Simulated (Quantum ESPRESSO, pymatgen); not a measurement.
# PbO2 (Plattnerite): is the PBE cell converged?

The experiment: a structure determination of PbO2 (Plattnerite) (doi:10.1107/S0567740880008813, 1980; from the Crystallography Open Database) gives coordinates of symmetry P4_2/mnm and, in the standard setting, a = 4.9578 Å, c = 3.3878 Å; the temperature isn't stated. Of 2 other database entries left by a screen for date, conditions and known doubts (one for each paper, copies merged, outliers from papers on other subjects dropped), 2 agree within 0.3 % on the edges; their volumes differ by -0.1 to 0.0 %. The database also has entries of this formula in Pnma, Fm-3m and Pbcn, which weren't examined. The calculations give a static lattice, without the thermal and zero-point expansion that the measured cell holds, so a cell somewhat smaller than measured can be the better one. Before PBE is judged against this, how far do numerical settings move its result?

Calculated with Quantum ESPRESSO 7.5; plane-wave DFT, scalar-relativistic, without spin-orbit coupling; levels PBE, program as each step says.

## Step 1: The structure

It takes space group P4_2/mnm (No. 136, tetragonal). The conventional cell has a = 4.958 Å, b = 4.958 Å, c = 3.388 Å, α = 90.00°, β = 90.00°, γ = 90.00°. Nearest to Pb lie 6 O at 2.15 to 2.17 Å. Nearest to O lie 3 Pb at 2.15 to 2.17 Å. Farther neighbours and most contacts between anions are not listed.

Coordinates:

```cif
data_structure
_symmetry_space_group_name_H-M 'P 1'
_symmetry_Int_Tables_number 1
_cell_length_a 4.9577
_cell_length_b 4.9577
_cell_length_c 3.3879
_cell_angle_alpha 90.000
_cell_angle_beta 90.000
_cell_angle_gamma 90.000
_cell_volume 83.27
loop_
_atom_site_label
_atom_site_type_symbol
_atom_site_fract_x
_atom_site_fract_y
_atom_site_fract_z
_atom_site_occupancy
Pb1 Pb 0.00000 0.00000 0.00000 1
Pb2 Pb 0.50000 0.50000 0.50000 1
O3 O 0.30720 0.30720 0.00000 1
O4 O 0.19280 0.80720 0.50000 1
O5 O 0.69280 0.69280 0.00000 1
O6 O 0.80720 0.19280 0.50000 1
```

## Step 2: PBE, the base run (Quantum ESPRESSO, GBRV 1.5 ultrasoft)

PBE is the base level; it sets the cell against which the other runs are read. The cutoff is 544 eV.

The input, pw.in:

```
&control
  calculation = 'vc-relax'
  pseudo_dir = './'
  outdir = './tmp'
  disk_io = 'none'
  tstress = .true.
  tprnfor = .true.
  forc_conv_thr = 3.89e-04
  etot_conv_thr = 1.0e-4
  nstep = 60
/
&system
  ibrav = 0
  nat = 6
  ntyp = 2
  ecutwfc = 40
  ecutrho = 240
  occupations = 'smearing'
  smearing = 'fd'
  degauss = 0.00367
/
&electrons
  conv_thr = 3.0e-08
  mixing_beta = 0.4
  electron_maxstep = 120
/
&ions
/
&cell
  press_conv_thr = 0.15
/
ATOMIC_SPECIES
  Pb 207.200 pb_pbe_v1.uspp.F.UPF
  O 15.999 o_pbe_v1.2.uspp.F.UPF
CELL_PARAMETERS angstrom
  4.95770000 0.00000000 0.00000000
  0.00000000 4.95770000 0.00000000
  0.00000000 0.00000000 3.38790000
ATOMIC_POSITIONS crystal
  Pb 0.00000000 0.00000000 0.00000000
  Pb 0.50000000 0.50000000 0.50000000
  O 0.30720000 0.30720000 0.00000000
  O 0.19280000 0.80720000 0.50000000
  O 0.69280000 0.69280000 0.00000000
  O 0.80720000 0.19280000 0.50000000
K_POINTS automatic
  6 6 8 0 0 0
```

On the command line:

```sh
OMP_NUM_THREADS=1 mpirun -n 4 pw.x -nk 4 -in pw.in > pw.x.log
```

The log of the run:

```text
Program PWSCF v.7.5 starts

     This program is part of the open-source Quantum ESPRESSO suite
     for quantum simulation of materials; please cite
         "P. Giannozzi et al., J. Phys.:Condens. Matter 21 395502 (2009);
         "P. Giannozzi et al., J. Phys.:Condens. Matter 29 465901 (2017);
         "P. Giannozzi et al., J. Chem. Phys. 152 154105 (2020);
          URL
     in publications or presentations arising from this work. More details at

     Parallel version (MPI & OpenMP), running on       4 processor cores
     Number of MPI processes:                 4
     Threads/MPI process:                     1

     MPI processes distributed on     1 nodes
     14919 MiB available memory on the printing compute node when the environment starts

     Current dimensions of program PWSCF are:
     Max number of different atomic species (ntypx) = 10
     Max number of k-points (npk) =  40000
     Max angular momentum in pseudopotentials (lmaxx) =  4
     Message from routine setup:
     using ibrav=0 with symmetry is DISCOURAGED, use correct ibrav instead

     K-points division:     npool     =       4
     Subspace diagonalization in iterative solution of the eigenvalue problem:
     a serial algorithm will be used

     G-vector sticks info
     --------------------
     sticks:   dense  smooth     PW     G-vecs:    dense   smooth      PW
     Sum        1685    1109    349                35235    19125    3299

     Using Slab Decomposition

     bravais-lattice index     =            0
     lattice parameter (alat)  =       9.3687  a.u.
     unit-cell volume          =     561.9371 (a.u.)^3
     number of atoms/cell      =            6
     number of atomic types    =            2
     number of electrons       =        52.00
     number of Kohn-Sham states=           31
     kinetic-energy cutoff     =      40.0000  Ry
     charge density cutoff     =     240.0000  Ry
     scf convergence threshold =      3.0E-08
     mixing beta               =       0.4000
     number of iterations used =            8  plain     mixing
     energy convergence thresh.=      1.0E-04
     force convergence thresh. =      3.9E-04
     press convergence thresh. =      1.5E-01
     Exchange-correlation= SLA  PW   PBE  PBE
                           (   1   4   3   4   0   0   0)
     nstep                     =           60

     celldm(1)=   9.368695  celldm(2)=   0.000000  celldm(3)=   0.000000
     celldm(4)=   0.000000  celldm(5)=   0.000000  celldm(6)=   0.000000

     crystal axes: (cart. coord. in units of alat)
               a(1) = (   1.000000   0.000000   0.000000 )
               a(2) = (   0.000000   1.000000   0.000000 )
               a(3) = (   0.000000   0.000000   0.683361 )

     reciprocal axes: (cart. coord. in units 2 pi/alat)
               b(1) = (  1.000000  0.000000  0.000000 )
               b(2) = (  0.000000  1.000000  0.000000 )
               b(3) = (  0.000000  0.000000  1.463355 )

     PseudoPot. # 1 for Pb read from file:
     ./pb_pbe_v1.uspp.F.UPF
     Pseudo is Ultrasoft + core correction, Zval = 14.0
     Generated by new atomic code, or converted to UPF format
     Using radial grid of  899 points,  6 beta functions with:
                l(1) =   0
                l(2) =   0
                l(3) =   1
                l(4) =   1
                l(5) =   2
                l(6) =   2
     Q(r) pseudized with  6 coefficients,  rinner =    1.000   1.000   1.000
                                                       1.000   1.000

     PseudoPot. # 2 for O  read from file:
     ./o_pbe_v1.2.uspp.F.UPF
     Pseudo is Ultrasoft + core correction, Zval =  6.0
     Generated by new atomic code, or converted to UPF format
     Using radial grid of  737 points,  5 beta functions with:
                l(1) =   0
                l(2) =   0
                l(3) =   1
                l(4) =   1
[...]
Q(r) pseudized with  8 coefficients,  rinner =    0.900   0.900   0.900
                                                       0.900   0.900

     atomic species   valence    mass     pseudopotential
     Pb               14.00   207.20000     Pb( 1.00)
     O                 6.00    15.99900     O ( 1.00)

     16 Sym. Ops., with inversion, found ( 8 have fractional translation)

   Cartesian axes

     site n.     atom                  positions (alat units)
         1        Pb     tau(   1) = (   0.0000000   0.0000000   0.0000000  )
         2        Pb     tau(   2) = (   0.5000000   0.5000000   0.3416806  )
         3        O      tau(   3) = (   0.3072000   0.3072000   0.0000000  )
         4        O      tau(   4) = (   0.1928000   0.8072000   0.3416806  )
         5        O      tau(   5) = (   0.6928000   0.6928000   0.0000000  )
         6        O      tau(   6) = (   0.8072000   0.1928000   0.3416806  )

     number of k points=    50  Fermi-Dirac smearing, width (Ry)=  0.0037
     [... k-point list left out ...]

     Dense  grid:    35235 G-vectors     FFT dimensions: (  48,  48,  32)

     Smooth grid:    19125 G-vectors     FFT dimensions: (  40,  40,  30)

     Estimated max dynamical RAM per process >      71.98 MB

     Estimated total dynamical RAM >     262.12 MB

     Check: negative core charge=   -0.000006

[...]
b(2) = (  0.000000  0.977089  0.000000 )
               b(3) = (  0.000000  0.000000  1.442028 )

     PseudoPot. # 1 for Pb read from file:
     ./pb_pbe_v1.uspp.F.UPF
     Pseudo is Ultrasoft + core correction, Zval = 14.0
     Generated by new atomic code, or converted to UPF format
     Using radial grid of  899 points,  6 beta functions with:
[...]
Q(r) pseudized with  6 coefficients,  rinner =    1.000   1.000   1.000
                                                       1.000   1.000

     PseudoPot. # 2 for O  read from file:
     ./o_pbe_v1.2.uspp.F.UPF
     Pseudo is Ultrasoft + core correction, Zval =  6.0
     Generated by new atomic code, or converted to UPF format
     Using radial grid of  737 points,  5 beta functions with:
                l(1) =   0
                l(2) =   0
                l(3) =   1
                l(4) =   1
                l(5) =   2
     Q(r) pseudized with  8 coefficients,  rinner =    0.900   0.900   0.900
                                                       0.900   0.900

     atomic species   valence    mass     pseudopotential
     Pb               14.00   207.20000     Pb( 1.00)
     O                 6.00    15.99900     O ( 1.00)

     16 Sym. Ops., with inversion, found ( 8 have fractional translation)

   Cartesian axes

     site n.     atom                  positions (alat units)
         1        Pb     tau(   1) = (   0.0000000   0.0000000  -0.0000000  )
         2        Pb     tau(   2) = (   0.5117239   0.5117239   0.3467339  )
         3        O      tau(   3) = (   0.3151383   0.3151383   0.0000000  )
         4        O      tau(   4) = (   0.1965856   0.8268622   0.3467339  )
         5        O      tau(   5) = (   0.7083096   0.7083096   0.0000000  )
         6        O      tau(   6) = (   0.8268622   0.1965856   0.3467339  )

     number of k points=    50  Fermi-Dirac smearing, width (Ry)=  0.0037
     [... k-point list left out ...]

     Dense  grid:    37525 G-vectors     FFT dimensions: (  48,  48,  36)

     Smooth grid:    20467 G-vectors     FFT dimensions: (  40,  40,  30)

     Estimated max dynamical RAM per process >      77.14 MB

     Estimated total dynamical RAM >     281.08 MB

     Check: negative core charge=   -0.000006

     Initial potential from superposition of free atoms

     starting charge      51.9953, renormalised to      52.0000

[...]
Starting wfcs are   34 randomized atomic wfcs

[...]
per-process dynamical memory:    49.6 Mb

     Self-consistent Calculation

[...]
c_bands:  1 eigenvalues not converged
[...]
total energy              =    -457.28706555 Ry
[...]
iteration #  8     ecut=    40.00 Ry     beta= 0.40
     Davidson diagonalization with overlap
     ethr =  1.15E-08,  avg # of iterations =  2.5

[...]
total cpu time spent up to now is      165.2 secs

     total energy              =    -457.28706735 Ry
     estimated scf accuracy    <       0.00000010 Ry

     iteration #  9     ecut=    40.00 Ry     beta= 0.40
     Davidson diagonalization with overlap
     ethr =  1.86E-10,  avg # of iterations =  6.1

[...]
total cpu time spent up to now is      168.5 secs

     total energy              =    -457.28706751 Ry
     estimated scf accuracy    <       0.00000004 Ry

     iteration # 10     ecut=    40.00 Ry     beta= 0.40
     Davidson diagonalization with overlap
     ethr =  7.92E-11,  avg # of iterations =  2.1

     negative rho (up, down):  3.365E-02 0.000E+00

     total cpu time spent up to now is      170.3 secs

     total energy              =    -457.28706754 Ry
     estimated scf accuracy    <          9.6E-10 Ry

     iteration # 11     ecut=    40.00 Ry     beta= 0.40
     Davidson diagonalization with overlap
     ethr =  1.85E-12,  avg # of iterations =  8.1

     negative rho (up, down):  3.365E-02 0.000E+00

     total cpu time spent up to now is      173.7 secs

     total energy              =    -457.28706755 Ry
     estimated scf accuracy    <          3.0E-10 Ry

     iteration # 12     ecut=    40.00 Ry     beta= 0.40
     Davidson diagonalization with overlap
     ethr =  5.78E-13,  avg # of iterations =  2.7

     negative rho (up, down):  3.365E-02 0.000E+00

     total cpu time spent up to now is      175.4 secs

     End of self-consistent calculation
     [... eigenvalues left out ...]
     the Fermi energy is     7.6127 ev

!    total energy              =    -457.28706755 Ry
     estimated scf accuracy    <          7.5E-11 Ry
     smearing contrib. (-TS)   =      -0.00036508 Ry
     internal energy E=F+TS    =    -457.28670247 Ry

     The total energy is F=E-TS. E is the sum of the following terms:
     one-electron contribution =    -106.64515218 Ry
     hartree contribution      =      91.92751523 Ry
     xc contribution           =    -156.06318705 Ry
     ewald contribution        =    -286.50587847 Ry

     convergence has been achieved in  12 iterations

     negative rho (up, down):  3.365E-02 0.000E+00

     Forces acting on atoms (cartesian axes, Ry/au):

[...]
atom    2 type  1   force =     0.00000000    0.00000000    0.00000000
     atom    3 type  2   force =    -0.00000955   -0.00000955   -0.00000000
     atom    4 type  2   force =     0.00000955   -0.00000955    0.00000000
     atom    5 type  2   force =     0.00000955    0.00000955   -0.00000000
     atom    6 type  2   force =    -0.00000955    0.00000955   -0.00000000

     Total force =     0.000027     Total SCF correction =     0.000002

     Computing stress (Cartesian axis) and pressure

     negative rho (up, down):  3.365E-02 0.000E+00
          total   stress  (Ry/bohr**3)                   (kbar)     P=        1.23
   0.00000940   0.00000000   0.00000000            1.38        0.00        0.00
   0.00000000   0.00000940   0.00000000            0.00        1.38        0.00
   0.00000000   0.00000000   0.00000620            0.00        0.00        0.91

     Message from routine punch:
     Nothing written, as per user request (disk_io='none')

     [... timings left out ...]
=------------------------------------------------------------------------------=
   JOB DONE.
=------------------------------------------------------------------------------=
```

The job ended after 3 min (4 MPI ranks of Arm Neoverse V1, shared host; peak memory 0.44 GiB; 12 min of CPU time).

The steps of the relaxation:

```
step  energy less that of the first step (eV)  largest force (eV/Å)  volume (Å³)
   1                                   0.0000                0.0566        83.27
   2                                  -0.1164                0.0546        86.91
   3                                  -0.1252                0.0588        88.12
   4                                  -0.1262                0.0419        88.37
   5                                  -0.1272                0.0056        88.58
   6                                  -0.1276                0.0138        88.57
   7                                  -0.1276                0.0148        88.52
   8                                  -0.1277                0.0090        88.50
   9                                  -0.1277                0.0027        88.50
  10                                  -0.1277                0.0003        88.51
  11                                  -0.1313                0.0003        88.51
```

```
conventional cell, symmetrised  before  after  change
                         a (Å)   4.958  5.074  +2.3 %
                         b (Å)   4.958  5.074  +2.3 %
                         c (Å)   3.388  3.438  +1.5 %
              volume (Å³/atom)   13.88  14.75  +6.3 %
```

Final coordinates:

```
CELL_PARAMETERS angstrom
5.07395 0.00000 0.00000
0.00000 5.07395 0.00000
0.00000 0.00000 3.43800
ATOMIC_POSITIONS crystal
Pb 0.00000 0.00000 0.00000
Pb 0.50000 0.50000 0.50000
O 0.30792 0.30792 0.00000
O 0.19208 0.80792 0.50000
O 0.69208 0.69208 0.00000
O 0.80792 0.19208 0.50000
```

Quantum ESPRESSO ends a cell relaxation with one calculation on a basis chosen anew, whose energy isn't comparable with those of the walk. The program keeps the symmetry of the start, so no distortion to lower symmetry was tested.

Conventional cell: a = 5.0739 Å (+2.34 %), c = 3.4380 Å (+1.48 %); volume 14.752 Å³ an atom.

PBE: volume error +6.3 %.

## Step 3: PBE, k-mesh 3×3×4

This run takes the base input with another k-mesh, to see whether the cell has converged in Brillouin-zone sampling.

Changes to pw.in since step 2:

```diff
@@ -46,2 +46,2 @@
 K_POINTS automatic
-  6 6 8 0 0 0
+  3 3 4 0 0 0
```

The log of the run:

```text
[banner, memory and clock lines left out]
Program PWSCF v.7.5 starts

          URL

     Message from routine setup:
     using ibrav=0 with symmetry is DISCOURAGED, use correct ibrav instead

     G-vector sticks info

     bravais-lattice index     =            0
     lattice parameter (alat)  =       9.3687  a.u.
     unit-cell volume          =     561.9371 (a.u.)^3
     number of atoms/cell      =            6
[...]
Computing stress (Cartesian axis) and pressure

     negative rho (up, down):  3.365E-02 0.000E+00
          total   stress  (Ry/bohr**3)                   (kbar)     P=        1.18
[...]
0.00000000   0.00000862   0.00000000            0.00        1.27        0.00
   0.00000000   0.00000000   0.00000673            0.00        0.00        0.99

     Message from routine punch:
     Nothing written, as per user request (disk_io='none')

     [... timings left out ...]
[key lines of the parts left out:]
!    total energy              =    -457.28860746 Ry
the Fermi energy is     7.5716 ev
convergence has been achieved in  10 iterations
```

It took 48 s on 4 MPI ranks; peak memory 0.39 GiB; 3.2 min of CPU time.

Conventional cell: a = 5.0641 Å (+2.14 %), c = 3.4494 Å (+1.82 %); volume 14.743 Å³ an atom.

PBE, k-mesh 3×3×4: volume error +6.2 %, against +6.3 % for PBE; the edges move by 0.33 % at most.

## Step 4: PBE, cutoff 735 eV

This run takes the base input with another plane-wave cutoff, for wavefunctions and density alike. Stress converges more slowly with the basis than energy does, so cells feel a low cutoff first.

Changes to pw.in since step 3:

```diff
@@ -15,4 +15,4 @@
   ntyp = 2
-  ecutwfc = 40
-  ecutrho = 240
+  ecutwfc = 54
+  ecutrho = 324
   occupations = 'smearing'
@@ -46,2 +46,2 @@
 K_POINTS automatic
-  3 3 4 0 0 0
+  6 6 8 0 0 0
```

The log of the run:

```text
[banner, memory and clock lines left out]
Program PWSCF v.7.5 starts

          URL

     Message from routine setup:
     using ibrav=0 with symmetry is DISCOURAGED, use correct ibrav instead

     G-vector sticks info

     bravais-lattice index     =            0
     lattice parameter (alat)  =       9.3687  a.u.
     unit-cell volume          =     561.9371 (a.u.)^3
     number of atoms/cell      =            6
[...]
Computing stress (Cartesian axis) and pressure

     negative rho (up, down):  3.419E-02 0.000E+00
          total   stress  (Ry/bohr**3)                   (kbar)     P=        0.44
[...]
0.00000000   0.00000319   0.00000000            0.00        0.47        0.00
   0.00000000   0.00000000   0.00000264            0.00        0.00        0.39

     Message from routine punch:
     Nothing written, as per user request (disk_io='none')

     [... timings left out ...]
[key lines of the parts left out:]
!    total energy              =    -457.28982844 Ry
the Fermi energy is     7.6185 ev
convergence has been achieved in  12 iterations
```

The job ended after 4.5 min (4 MPI ranks; peak memory 0.6 GiB; 18 min of CPU time).

Conventional cell: a = 5.0736 Å (+2.34 %), c = 3.4369 Å (+1.45 %); volume 14.745 Å³ an atom.

PBE, cutoff 735 eV: volume error +6.2 %, against +6.3 % for PBE; the edges move by 0.03 % at most.

(Part 1 of 2 ends here.)

[Logs are printed without paths, hosts, clocks, repeated set-up lines and the standing remarks that a program may print on its own settings, such as how far it seeks lower states.]

[Hosts, paths, dates, database ids (printed as entryN), source tags and the programs' standing remarks are cut or masked in the printed files.]

[Quantum ESPRESSO's closing line is left out.]
